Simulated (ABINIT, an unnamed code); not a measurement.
Planning a run of ABINIT 10.8.3 on CdCl2 (P-4m2). The input:

```
acell 3*1.0 Angstrom
rprim 
  4.077075690000 0.000000000000 0.000000000000
  0.000000000000 4.077075690000 0.000000000000
  0.000000000000 0.000000000000 5.346555530000
ntypat 2
znucl 48 17
natom 3
typat 1 2 2
xred 
  0.500000000000 0.500000000000 0.500000000000
  0.000000000000 0.500000000000 0.231148640000
  0.500000000000 0.000000000000 0.768851360000
pp_dirpath "pseudos"
pseudos "Cd.upf, Cl.upf"
ecut 47
ngkpt 4 4 4
nshiftk 1
shiftk 0.11 0.21 0.31
kptopt 3
chksymbreak 0
istwfk *1
occopt 1
irdwfk 1
optdriver 99
bs_calctype 1
mbpt_sciss 2.488 eV
bs_loband 12
nband 20
bs_exchange_term 1
bs_coulomb_term 21
bs_coupling 0
bs_algorithm 2
bs_freq_mesh 0 11 0.1 eV
zcut 0.15 eV
ecuteps 3
ecutwfn 23.5
inclvkb 2
mdf_epsinf 3.21
irdden 1
bs_haydock_niter 300
bs_haydock_tol -0.02 0
indata_prefix "in"
outdata_prefix "out"
tmpdata_prefix "tmp"
```

```sh
OMP_NUM_THREADS=1 mpirun -n 4 abinit run.abi > log
```

How long will it take on 4 MPI ranks of Arm Neoverse V1, shared host, and how much memory?

It took 60 s; on shared hardware allow 30 s to 2 min. Peak host memory was 1.6 GiB.

The kernel grows as the square of the matrix size, and full diagonalisation as its cube.

[Paths, hosts, dates, memory and timing lines, banners, echoed tables and standing remarks are left out of the program output.]

[Logs are printed without paths, hosts, clocks, repeated set-up lines and the standing remarks that a program may print on its own settings, such as how far it seeks lower states.]

[Runs of the session that timed out or met a known fault of the program may be left out.]

[Hosts, paths, dates, database ids (printed as entryN), source tags and the programs' standing remarks are cut or masked in the printed files.]

[G0W0 gaps are taken among the corrected bands and points alone; a level outside them can change the order at an edge.]

[Where the unnamed code stands beside ABINIT at settings called matched, ABINIT's density can come from a denser mesh and the files from another edition; pairs whose starting gaps differed by over 0.03 eV were left out, so agreement reads better than it is.]
